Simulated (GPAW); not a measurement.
Records of electronic-structure calculations.

```xyz
3
Lattice="3.798 0.000 0.000 -1.899 3.289 0.000 0.000 0.000 6.192" Properties=species:S:1:pos:R:3 pbc="T T T" subject="Quasiparticle gap of ZrSe2 (P-3m1) in GPAW" method="DFT, LDA, plane waves, PAW (and 1 further level or step)" program="GPAW 26.7.0" settings_of_one_run="cutoff 450 eV, GPAW PAW setups 1.2.1 data release, 6×6×4 k-mesh, nbands 506" cost="4 runs, 4.4 min in all on 4 MPI ranks of Intel Xeon 6975P-C (Granite Rapids), shared host (the runs of this entry)" notes="The database entry behind the starting cell differs from later determinations by our own check (c about 0.8 % long). The cell and positions come from the Crystallography Open Database and are kept as given unless a step says otherwise. Limits: no spin-orbit coupling. Bands and cutoff are finite, so the gap is not at the basis limit. The miss can reach some tenths of an eV and take either sign; the mesh is an error of its own. The 6×6×4 mesh is coarse for this cell, which bears on the long-range parts of exchange and screening." lda_gap="0.28 eV, indirect" g0w0_gap_on_the_mesh="1.16 eV" gw_settings="6×6×4 mesh, 230 bands, screening to 120 eV, Godby-Needs plasmon pole" known_limits="not at the basis limit; no spin-orbit coupling; coarse k mesh"
Zr    0.000    0.000    0.000
Se    0.000    2.193    1.548
Se    1.899    1.096    4.644
```

[Paths, hosts, dates, memory and timing lines, banners, echoed tables and standing remarks are left out of the program output.]

[Logs are printed without paths, hosts, clocks, repeated set-up lines and the standing remarks that a program may print on its own settings, such as how far it seeks lower states.]

[Runs of the session that timed out or met a known fault of the program may be left out.]

[Hosts, paths, dates, database ids (printed as entryN), source tags and the programs' standing remarks are cut or masked in the printed files.]
